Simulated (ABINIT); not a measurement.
# A GW chain in ABINIT: Li2HN (R3m), part 2 of 3

Aim: the G0W0 gap of Li2HN (R3m) on PBEsol, step by step.

ABINIT 10.8.3.22 (patched build); PBEsol and many-body steps on it, plane waves. Known limits of the many-body steps: not at the basis limit; coarse k mesh.

So far. Step 2 (Ground state): The gap is direct, at Γ.

## (3) Bands along the symmetry lines

Level of this step: DFT, PBEsol, plane waves, norm-conserving pseudopotentials (ABINIT).

The cheap functional maps the bands first; the places of the edges decide which points the dearer methods must see.

run.abi reads:

```
acell 3*1.0 Angstrom
rprim 
  1.801550854310 1.040125870694 3.032341226900
  -1.801550854310 1.040125870694 3.032341226900
  0.000000000000 -2.080251741389 3.032341226900
ntypat 3
znucl 3 1 7
natom 4
typat 1 1 2 3
xred 
  0.282210000000 0.282210000000 0.282210000000
  0.747246000000 0.747246000000 0.747246000000
  0.088517000000 0.088517000000 0.088517000000
  0.975026000000 0.975026000000 0.975026000000
pp_dirpath "pseudos"
pseudos "Li.upf, H.upf, N.upf"
ecut 36
iscf -2
irdden 1
kptopt 0
nkpt 59
kpt 
  0.00000000 0.00000000 0.00000000
  -0.06250000 -0.06250000 -0.06250000
  -0.12500000 -0.12500000 -0.12500000
  -0.18750000 -0.18750000 -0.18750000
  -0.25000000 -0.25000000 -0.25000000
  -0.31250000 -0.31250000 -0.31250000
  -0.37500000 -0.37500000 -0.37500000
  -0.43750000 -0.43750000 -0.43750000
  -0.50000000 -0.50000000 -0.50000000
  -0.50000000 -0.46813804 -0.53186197
  -0.50000000 -0.43627607 -0.56372393
  -0.50000000 -0.40441410 -0.59558590
  -0.50000000 -0.37255214 -0.62744786
  -0.50000000 -0.34069017 -0.65930983
  -0.50000000 -0.30882821 -0.69117179
  -0.50000000 -0.27696624 -0.72303376
  -0.50000000 -0.24510428 -0.75489572
  -0.24510428 0.24510428 -0.50000000
  -0.21446624 0.21446624 -0.50000000
  -0.18382821 0.18382821 -0.50000000
  -0.15319018 0.15319018 -0.50000000
  -0.12255214 0.12255214 -0.50000000
  -0.09191410 0.09191410 -0.50000000
  -0.06127607 0.06127607 -0.50000000
  -0.03063804 0.03063804 -0.50000000
  0.00000000 0.00000000 -0.50000000
  0.00000000 0.00000000 -0.43750000
  0.00000000 0.00000000 -0.37500000
  0.00000000 0.00000000 -0.31250000
  0.00000000 0.00000000 -0.25000000
  0.00000000 0.00000000 -0.18750000
  0.00000000 0.00000000 -0.12500000
  0.00000000 0.00000000 -0.06250000
  0.00000000 0.00000000 0.00000000
  0.00000000 0.04656902 -0.04656902
  0.00000000 0.09313803 -0.09313803
  0.00000000 0.13970705 -0.13970705
  0.00000000 0.18627607 -0.18627607
  0.00000000 0.23284509 -0.23284509
  0.00000000 0.27941410 -0.27941410
  0.00000000 0.32598312 -0.32598312
  0.00000000 0.37255214 -0.37255214
  -0.37255214 0.00000000 -0.62744786
  -0.38848312 0.00000000 -0.61151688
  -0.40441410 0.00000000 -0.59558589
  -0.42034509 0.00000000 -0.57965491
  -0.43627607 0.00000000 -0.56372393
  -0.45220705 0.00000000 -0.54779295
  -0.46813804 0.00000000 -0.53186197
  -0.48406902 0.00000000 -0.51593098
  -0.50000000 0.00000000 -0.50000000
  -0.43750000 0.00000000 -0.43750000
  -0.37500000 0.00000000 -0.37500000
  -0.31250000 0.00000000 -0.31250000
  -0.25000000 0.00000000 -0.25000000
  -0.18750000 0.00000000 -0.18750000
  -0.12500000 0.00000000 -0.12500000
  -0.06250000 0.00000000 -0.06250000
  0.00000000 0.00000000 0.00000000
istwfk *1
nband 13
nbdbuf 2
tolwfr 1e-08
nstep 40
prtwf 0
prtvol 0
indata_prefix "in"
outdata_prefix "out"
tmpdata_prefix "tmp"
```

Command:

```console
$ abinit run.abi > log
```

Numbers of over 12 decimals in the logs are rounded to 6 here.

What it wrote:

```text
.Version 10.8.3.22 of ABINIT. v10.8.2 released Aug 2026.

 Symmetries : space group R3 m (#160); Bravais hR (rhombohedral)
[... echo of the input left out ...]
== DATASET  1 ==================================================================
-   mpi_nproc: 1, omp_nthreads: -1 (-1 if OMP is not activated)

--- !DatasetInfo
iteration_state: {dtset: 1, }
dimensions: {natom: 4, nkpt: 59, mband: 13, nsppol: 1, nspinor: 1, nspden: 1, mpw: 2397, }
cutoff_energies: {ecut:  36.0, pawecutdg:  -1.0, }
electrons: {nelect:   1.20000000E+01, charge:   0.00000000E+00, occopt:   1.00000000E+00, tsmear:   1.00000000E-02, }

 Real(R)+Recip(G) space primitive vectors, cartesian coordinates (Bohr,Bohr^-1):
 R(1)=  3.4044377  1.9655530  5.7302944  G(1)=  0.1468671  0.0847938  0.0581704
 R(2)= -3.4044377  1.9655530  5.7302944  G(2)= -0.1468671  0.0847938  0.0581704
 R(3)=  0.0000000 -3.9311061  5.7302944  G(3)=  0.0000000 -0.1695876  0.0581704
 Unit cell volume ucvol=  2.3006913E+02 bohr^3
 Angles (23,13,12)=  5.86694919E+01  5.86694919E+01  5.86694919E+01 degrees

 getcut: wavevector=  0.0000  0.0000  0.0000  ngfft=  40  40  40
         ecut(hartree)=     36.000   => boxcut(ratio)=   2.13203

--- Pseudopotential description ------------------------------------------------
- Li Generated using ONCVPSP code by D. R. Hamann
-  3.00000   3.00000  180301                  znucl, zion, pspdat
12 -116133 1 -1 1944                          pspcod,pspxc,lmax,lloc,mmax
     nproj     2     2
  pspatm : epsatm=    2.60875052
         --- l  ekb(1:nproj) -->
             0   -4.855856   -1.482423
             1   -2.171544   -0.427615
 pspatm: atomic psp has been read  and splines computed

- H Generated using ONCVPSP code by D. R. Hamann
-  1.00000   1.00000  180301                  znucl, zion, pspdat
12 -116133 1 -1 1180                          pspcod,pspxc,lmax,lloc,mmax
     nproj     2     1
  pspatm : epsatm=    0.35585368
         --- l  ekb(1:nproj) -->
             0   -1.674911   -0.523609
             1   -0.494138
 pspatm: atomic psp has been read  and splines computed

- N Generated using ONCVPSP code by D. R. Hamann
-  7.00000   5.00000  180301                  znucl, zion, pspdat
12 -116133 1 -1 1058                          pspcod,pspxc,lmax,lloc,mmax
     nproj     2     2
  pspatm : epsatm=    5.26508482
         --- l  ekb(1:nproj) -->
[...]
pspatm: atomic psp has been read  and splines computed

--------------------------------------------------------------------------------

================================================================================
 prteigrs : about to open file out_EIG
 Non-SCF case, kpt    1 (  0.00000  0.00000  0.00000), residuals and eigenvalues=
  2.21E-09  1.22E-09  6.17E-09  7.02E-09  2.55E-09  2.21E-09  7.52E-10  9.70E-09
  3.50E-09  5.39E-09  8.92E-09  9.73E-06  3.23E-06
[...]
5.2883E-01
[...]
Non-SCF case, kpt   58 ( -0.06250  0.00000 -0.06250), residuals and eigenvalues=
[...]
5.9093E-01
 Non-SCF case, kpt   59 (  0.00000  0.00000  0.00000), residuals and eigenvalues=
[...]
-1.5718E+00 -1.5532E+00 -4.6941E-01 -7.3021E-02  4.9400E-02  4.9400E-02
  1.3791E-01  2.9872E-01  3.5912E-01  3.5912E-01  5.2063E-01  5.8293E-01
  5.8293E-01

--- !ResultsGS
iteration_state: {dtset: 1, }
comment   : Summary of ground state results
lattice_vectors:
- [  3.4044377,   1.9655530,   5.7302944, ]
- [ -3.4044377,   1.9655530,   5.7302944, ]
- [  0.0000000,  -3.9311061,   5.7302944, ]
lattice_lengths: [   6.94909,    6.94909,    6.94909, ]
lattice_angles: [ 58.669,  58.669,  58.669, ] # degrees, (23, 13, 12)
lattice_volume:   2.3006913E+02
convergence: {deltae:  0.000E+00, res2:  0.000E+00, residm:  9.987E-09, diffor:  0.000E+00, }
etotal    :  -2.52857772E+01
entropy   :   0.00000000E+00
fermie    :   4.93996043E-02
cartesian_stress_tensor: null
pressure_GPa: null
xred      :
- [  2.8221E-01,   2.8221E-01,   2.8221E-01, Li]
- [  7.4725E-01,   7.4725E-01,   7.4725E-01, Li]
- [  8.8517E-02,   8.8517E-02,   8.8517E-02,  H]
- [  9.7503E-01,   9.7503E-01,   9.7503E-01,  N]
cartesian_forces: null
force_length_stats: {min: null, max: null, mean: null, }

 Integrated electronic density in atomic spheres:
 ------------------------------------------------
 Atom  Sphere_radius  Integrated_density
[...]
================================================================================

 ----iterations are completed or convergence reached----

 Mean square residual over all n,k,spin=   40.678E-10; max=  99.874E-10
 reduced coordinates (array xred) for    4 atoms
[...]
0.088517000000      0.088517000000      0.088517000000
       0.975026000000      0.975026000000      0.975026000000

 cartesian coordinates (angstrom) at end:
    1      0.000000    -2.8e-13     2.567271
    2     -0.000000    -7.5e-13     6.797715
    3      0.000000    -9e-14     0.805241
    4     -0.000000    -9.7e-13     8.869835
 length scales=  1.889726125908  1.889726125908  1.889726125908 bohr
              =  1.000000000000  1.000000000000  1.000000000000 angstroms
 prteigrs : about to open file out_EIG
 Eigenvalues (hartree) for nkpt=  59  k points:
 kpt#   1, nband= 13, wtk=  1.00000, kpt=  0.0000  0.0000  0.0000 (reduced coord)
[...]
kpt#   2, nband= 13, wtk=  1.00000, kpt= -0.0625 -0.0625 -0.0625 (reduced coord)
[...]
kpt#   3, nband= 13, wtk=  1.00000, kpt= -0.1250 -0.1250 -0.1250 (reduced coord)
[...]
kpt#  58, nband= 13, wtk=  1.00000, kpt= -0.0625  0.0000 -0.0625 (reduced coord)
  -1.57182   -1.55321   -0.46887   -0.07562    0.04474    0.04694    0.14428    0.29946
   0.36175    0.36275    0.50239    0.55894    0.59093
 kpt#  59, nband= 13, wtk=  1.00000, kpt=  0.0000  0.0000  0.0000 (reduced coord)
  -1.57185   -1.55320   -0.46941   -0.07302    0.04940    0.04940    0.13791    0.29872
   0.35912    0.35912    0.52063    0.58293    0.58293

== END DATASET(S) ==============================================================
================================================================================

 -outvars: echo values of variables after computation  --------
            nband          13
             nkpt          59
          spgroup         160
 [... the other variables as echoed above ...]

 Calculation completed.
```

This step gave:

```yaml
gap: 2.408 eV
k_of_the_valence_top: 0, 0, 0
k_of_the_conduction_bottom: 0, 0, 0
least_direct_gap: 2.408 eV
```

The gap is 2.408 eV, as in the run before at this level.

The electronic bands at the labelled points (eV, zero at the top of the highest filled band; v1 is the highest filled band, c1 the lowest empty one):

```csv
point,v4,v3,v2,v1,c1,c2,c3,c4
Γ,-14.12,-3.33,0.00,0.00,2.41,6.78,8.43,8.43
halfway,-13.92,-4.77,-0.23,-0.23,3.91,7.25,8.80,8.80
T,-13.68,-5.90,-0.43,-0.43,5.62,7.23,8.48,8.48
halfway,-13.68,-5.57,-1.08,-0.86,4.99,7.53,8.76,9.53
H2,-13.70,-4.77,-1.92,-1.48,4.54,6.78,9.43,10.14
jump to H0,-13.70,-4.77,-1.92,-1.48,4.54,6.78,9.43,10.14
halfway,-13.78,-4.24,-2.33,-1.07,4.82,6.08,9.33,9.97
L,-13.83,-4.23,-2.23,-0.53,4.68,6.94,8.20,8.45
halfway,-13.98,-3.73,-1.42,-0.28,3.66,6.96,8.65,8.85
Γ,-14.12,-3.33,0.00,0.00,2.41,6.78,8.43,8.43
halfway,-13.94,-3.69,-1.83,-0.65,4.17,6.44,8.68,9.64
S0,-13.73,-4.49,-2.15,-1.35,3.88,7.26,9.85,10.29
jump to S2,-13.73,-4.49,-2.15,-1.35,3.88,7.26,9.85,10.29
halfway,-13.71,-4.67,-1.78,-1.44,3.12,7.70,9.98,10.41
F,-13.71,-4.73,-1.61,-1.43,2.77,7.70,10.20,10.58
halfway,-13.92,-4.13,-1.05,-0.79,3.56,7.05,9.06,9.40
Γ,-14.12,-3.33,0.00,0.00,2.41,6.78,8.43,8.43
```

The electronic bands as a text plot (rows in eV, shown from -8.0 to 8.4 only; labels by their first letter):

```
    8.1 |                      ++++
    7.4 |   ++++++++++++                           ++++++++++
    6.7 |+++            ++    +++++++++++++++++  ++          ++++
    6.0 |                 ++++                 ++
    5.3 |      +++++++
    4.6 |     +       +++++++++++++            ++++
    4.0 |    +                     ++        ++    +
    3.3 |   +                        +     ++       ++   ++++++
    2.6 |+++                          +++++           +++      ++
    1.9 |
    1.2 |
    0.5 |
   -0.1 |**********               ***********                 ***
   -0.8 |         *****     ******   **    * ****         ****
   -1.5 |             ******       **       ***  **********
   -2.2 |               ***********            ******
   -2.9 |
   -3.6 |***                        ************             ****
   -4.2 |   *            ***********            ****     ****
   -4.9 |    **        **                           *****
   -5.6 |      ********
   -6.3 |
   -7.0 |
   -7.7 |
         Γ       T     H|H     L        Γ         S|S F         Γ
```

## (4) Empty states on the mesh, 4×4×4 mesh, 33 bands

The sums over transitions need many empty states on a uniform mesh; this step solves for them.

run.abi reads:

```
acell 3*1.0 Angstrom
rprim 
  1.801550854310 1.040125870694 3.032341226900
  -1.801550854310 1.040125870694 3.032341226900
  0.000000000000 -2.080251741389 3.032341226900
ntypat 3
znucl 3 1 7
natom 4
typat 1 1 2 3
xred 
  0.282210000000 0.282210000000 0.282210000000
  0.747246000000 0.747246000000 0.747246000000
  0.088517000000 0.088517000000 0.088517000000
  0.975026000000 0.975026000000 0.975026000000
pp_dirpath "pseudos"
pseudos "Li.upf, H.upf, N.upf"
ecut 36
ngkpt 4 4 4
nshiftk 1
shiftk 0 0 0
kptopt 1
chksymbreak 0
iscf -2
irdden 1
istwfk *1
nband 33
nbdbuf 4
tolwfr 1e-09
nstep 60
prtvol 0
indata_prefix "in"
outdata_prefix "out"
tmpdata_prefix "tmp"
```

Command:

```console
$ abinit run.abi > log
```

What it wrote:

```text
.Version 10.8.3.22 of ABINIT. v10.8.2 released Aug 2026.

 Symmetries : space group R3 m (#160); Bravais hR (rhombohedral)
[... echo of the input left out ...]
== DATASET  1 ==================================================================
-   mpi_nproc: 1, omp_nthreads: -1 (-1 if OMP is not activated)

--- !DatasetInfo
iteration_state: {dtset: 1, }
dimensions: {natom: 4, nkpt: 13, mband: 33, nsppol: 1, nspinor: 1, nspden: 1, mpw: 2393, }
cutoff_energies: {ecut:  36.0, pawecutdg:  -1.0, }
electrons: {nelect:   1.20000000E+01, charge:   0.00000000E+00, occopt:   1.00000000E+00, tsmear:   1.00000000E-02, }

 Real(R)+Recip(G) space primitive vectors, cartesian coordinates (Bohr,Bohr^-1):
 R(1)=  3.4044377  1.9655530  5.7302944  G(1)=  0.1468671  0.0847938  0.0581704
 R(2)= -3.4044377  1.9655530  5.7302944  G(2)= -0.1468671  0.0847938  0.0581704
 R(3)=  0.0000000 -3.9311061  5.7302944  G(3)=  0.0000000 -0.1695876  0.0581704
 Unit cell volume ucvol=  2.3006913E+02 bohr^3
 Angles (23,13,12)=  5.86694919E+01  5.86694919E+01  5.86694919E+01 degrees

 getcut: wavevector=  0.0000  0.0000  0.0000  ngfft=  40  40  40
         ecut(hartree)=     36.000   => boxcut(ratio)=   2.13203

--- Pseudopotential description ------------------------------------------------
- Li Generated using ONCVPSP code by D. R. Hamann
-  3.00000   3.00000  180301                  znucl, zion, pspdat
12 -116133 1 -1 1944                          pspcod,pspxc,lmax,lloc,mmax
     nproj     2     2
  pspatm : epsatm=    2.60875052
         --- l  ekb(1:nproj) -->
             0   -4.855856   -1.482423
             1   -2.171544   -0.427615
 pspatm: atomic psp has been read  and splines computed

- H Generated using ONCVPSP code by D. R. Hamann
-  1.00000   1.00000  180301                  znucl, zion, pspdat
12 -116133 1 -1 1180                          pspcod,pspxc,lmax,lloc,mmax
     nproj     2     1
  pspatm : epsatm=    0.35585368
         --- l  ekb(1:nproj) -->
             0   -1.674911   -0.523609
             1   -0.494138
 pspatm: atomic psp has been read  and splines computed

- N Generated using ONCVPSP code by D. R. Hamann
-  7.00000   5.00000  180301                  znucl, zion, pspdat
12 -116133 1 -1 1058                          pspcod,pspxc,lmax,lloc,mmax
     nproj     2     2
  pspatm : epsatm=    5.26508482
         --- l  ekb(1:nproj) -->
[...]
pspatm: atomic psp has been read  and splines computed

--------------------------------------------------------------------------------

================================================================================
 prteigrs : about to open file out_EIG
 Non-SCF case, kpt    1 (  0.00000  0.00000  0.00000), residuals and eigenvalues=
  8.91E-10  1.75E-10  5.35E-11  1.18E-10  1.74E-10  3.13E-10  1.29E-10  2.76E-10
  3.85E-11  1.82E-10  3.31E-10  8.91E-11  2.93E-10  9.90E-11  1.82E-10  6.93E-10
  6.41E-11  9.61E-11  4.79E-10  4.82E-10  3.96E-10  3.68E-10  8.77E-10  2.51E-10
[...]
1.45E-04
 -1.5718E+00 -1.5532E+00 -4.6941E-01 -7.3021E-02  4.9400E-02  4.9400E-02
  1.3791E-01  2.9872E-01  3.5912E-01  3.5912E-01  5.2063E-01  5.8293E-01
  5.8293E-01  6.0025E-01  6.0025E-01  7.2779E-01  8.6037E-01  8.8420E-01
  8.8420E-01  9.0234E-01  1.1211E+00  1.3454E+00  1.3454E+00  1.4253E+00
  1.4253E+00  1.4434E+00  1.4434E+00  1.4824E+00  1.5174E+00  1.5937E+00
[...]
prteigrs : prtvol=0 or 1, do not print more k-points.

--- !ResultsGS
iteration_state: {dtset: 1, }
comment   : Summary of ground state results
lattice_vectors:
- [  3.4044377,   1.9655530,   5.7302944, ]
- [ -3.4044377,   1.9655530,   5.7302944, ]
- [  0.0000000,  -3.9311061,   5.7302944, ]
lattice_lengths: [   6.94909,    6.94909,    6.94909, ]
lattice_angles: [ 58.669,  58.669,  58.669, ] # degrees, (23, 13, 12)
lattice_volume:   2.3006913E+02
convergence: {deltae:  0.000E+00, res2:  0.000E+00, residm:  9.979E-10, diffor:  0.000E+00, }
etotal    :  -2.52857772E+01
entropy   :   0.00000000E+00
fermie    :   4.93996043E-02
cartesian_stress_tensor: null
pressure_GPa: null
xred      :
- [  2.8221E-01,   2.8221E-01,   2.8221E-01, Li]
- [  7.4725E-01,   7.4725E-01,   7.4725E-01, Li]
- [  8.8517E-02,   8.8517E-02,   8.8517E-02,  H]
- [  9.7503E-01,   9.7503E-01,   9.7503E-01,  N]
cartesian_forces: null
force_length_stats: {min: null, max: null, mean: null, }

 Integrated electronic density in atomic spheres:
 ------------------------------------------------
 Atom  Sphere_radius  Integrated_density
[...]
================================================================================

 ----iterations are completed or convergence reached----

 Mean square residual over all n,k,spin=   36.780E-11; max=  99.786E-11
 reduced coordinates (array xred) for    4 atoms
[...]
0.088517000000      0.088517000000      0.088517000000
       0.975026000000      0.975026000000      0.975026000000

 cartesian coordinates (angstrom) at end:
    1      0.000000    -2.8e-13     2.567271
    2     -0.000000    -7.5e-13     6.797715
    3      0.000000    -9e-14     0.805241
    4     -0.000000    -9.7e-13     8.869835
 length scales=  1.889726125908  1.889726125908  1.889726125908 bohr
              =  1.000000000000  1.000000000000  1.000000000000 angstroms
 prteigrs : about to open file out_EIG
 Eigenvalues (hartree) for nkpt=  13  k points:
 kpt#   1, nband= 33, wtk=  0.01563, kpt=  0.0000  0.0000  0.0000 (reduced coord)
[...]
0.86037    0.88420    0.88420    0.90234    1.12113    1.34539    1.34539    1.42527
   1.42527    1.44335    1.44335    1.48238    1.51737    1.59375    1.59375    1.71479
   1.75002
 prteigrs : prtvol=0 or 1, do not print more k-points.

== END DATASET(S) ==============================================================
================================================================================

 -outvars: echo values of variables after computation  --------
            nband          33
             nkpt          13
          spgroup         160
 [... the other variables as echoed above ...]

 Calculation completed.
```

Numbers from this step:

```yaml
gap: 2.408 eV
k_of_the_valence_top: 0, 0, 0
k_of_the_conduction_bottom: 0, 0, 0
least_direct_gap: 2.408 eV
k_points_computed: 13
lowest_point_of_the_top_converged_band_above_the_valence_top: 37.80 eV
```

On this mesh the gap is 2.408 eV.

(Continued in part 3 of 3.)

[Paths, hosts, dates, memory and timing lines, banners, echoed tables and standing remarks are left out of the program output.]

[Logs are printed without paths, hosts, clocks, repeated set-up lines and the standing remarks that a program may print on its own settings, such as how far it seeks lower states.]

[Runs of the session that timed out or met a known fault of the program may be left out.]

[Hosts, paths, dates, database ids (printed as entryN), source tags and the programs' standing remarks are cut or masked in the printed files.]

[G0W0 gaps are taken among the corrected bands and points alone; a level outside them can change the order at an edge.]

[Where the unnamed code stands beside ABINIT at settings called matched, ABINIT's density can come from a denser mesh and the files from another edition; pairs whose starting gaps differed by over 0.03 eV were left out, so agreement reads better than it is.]
